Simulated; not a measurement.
## AlN: wurtzite against rock salt under pressure

Which form of AlN has the lower enthalpy, and does pressure change the order? Both are relaxed at the same set pressures.

Calculated with an electronic-structure code, PBEsol, PAW files of the set soft_1, cutoff 600 eV, Fermi–Dirac smearing 0.02 eV, k-mesh 10×10×6, no spin polarisation, no spin-orbit coupling.

The rock salt cell takes smearing 0.02 eV and a 12×12×12 mesh.

Near zero pressure the wurtzite cell (P6_3mc, 4 atoms) is a = 3.1135 Å, b = 3.1135 Å, c = 4.9834 Å, α = 90.00°, β = 90.00°, γ = 120.00°; the rock salt cell (Fm-3m, 2 atoms) is a = 2.8599 Å, b = 2.8599 Å, c = 2.8599 Å, α = 60.00°, β = 60.00°, γ = 60.00°.

| P (GPa) | V, wurtzite (Å³) | V, rock salt (Å³) | ΔE (meV) | ΔH = ΔE + PΔV (meV) |
| --- | --- | --- | --- | --- |
| −4 | 21.357 | 16.803 | 203.6 | 317.4 |
| 0 | 20.918 | 16.540 | 205.9 | 205.9 |
| 5 | 20.426 | 16.239 | 203.0 | 72.3 |
| 15 | 19.583 | 15.708 | 183.9 | −178.8 |
| 20 | 19.216 | 15.471 | 169.7 | −297.7 |
| 30 | 18.563 | 15.043 | 134.9 | −524.2 |

Values are for a formula unit, differences are rock salt less wurtzite, and 1 GPa Å³ = 6.2415 meV. **Question.** Give ΔH at 10 GPa, a row left out above, and the pressure at which the two forms cross, if they do.

Least squares with ΔH = h0 + h1 P + h2 P² gives h0 = 206.6 meV, h1 = −27.09 meV/GPa and h2 = 0.092 meV/GPa². Since dH/dP = V, the slope should equal ΔV: −4.378 Å³ × 6.2415 = −27.32 meV/GPa at 0 GPa. At 10 GPa the fit gives −55.2 meV. The run itself gives −55.7 meV, so the estimate misses by 0.5 meV; the fitted rows themselves lie up to 1.1 meV off the law.

ΔH passes through zero at 7.8 GPa, above which the rock salt form is lower. The two differ in coordination, where semilocal energies can be off by tenths of an eV a formula unit, and the crossing with them by several GPa. This compares two forms alone, at zero temperature, without vibrations or barriers; other forms may lie lower.

Measured on compression: 21 GPa (Raman bands vanish, approximate; arxiv:cond-mat/0301045). Values seen on compression lie above the equilibrium pressure where a barrier has to be overcome.

Wall times in the study that this comes from, which may hold more runs than are used here (PBEsol, AlN, cutoff 600 eV), all on 4 threads of Arm Neoverse V1, shared host:

| run | atoms | k-mesh | runs | wall time |
| --- | --- | --- | --- | --- |
| cell relaxation | 4 | 10×10×6 | 1 | 5.3 s |
| cell relaxation and bands | 4 | 10×10×6 | 7 | 5 to 12 s each |
| cell relaxation | 2 | 12×12×12 | 1 | 1.3 s |
| cell relaxation and bands | 2 | 12×12×12 | 7 | 1.5 to 2.8 s each |
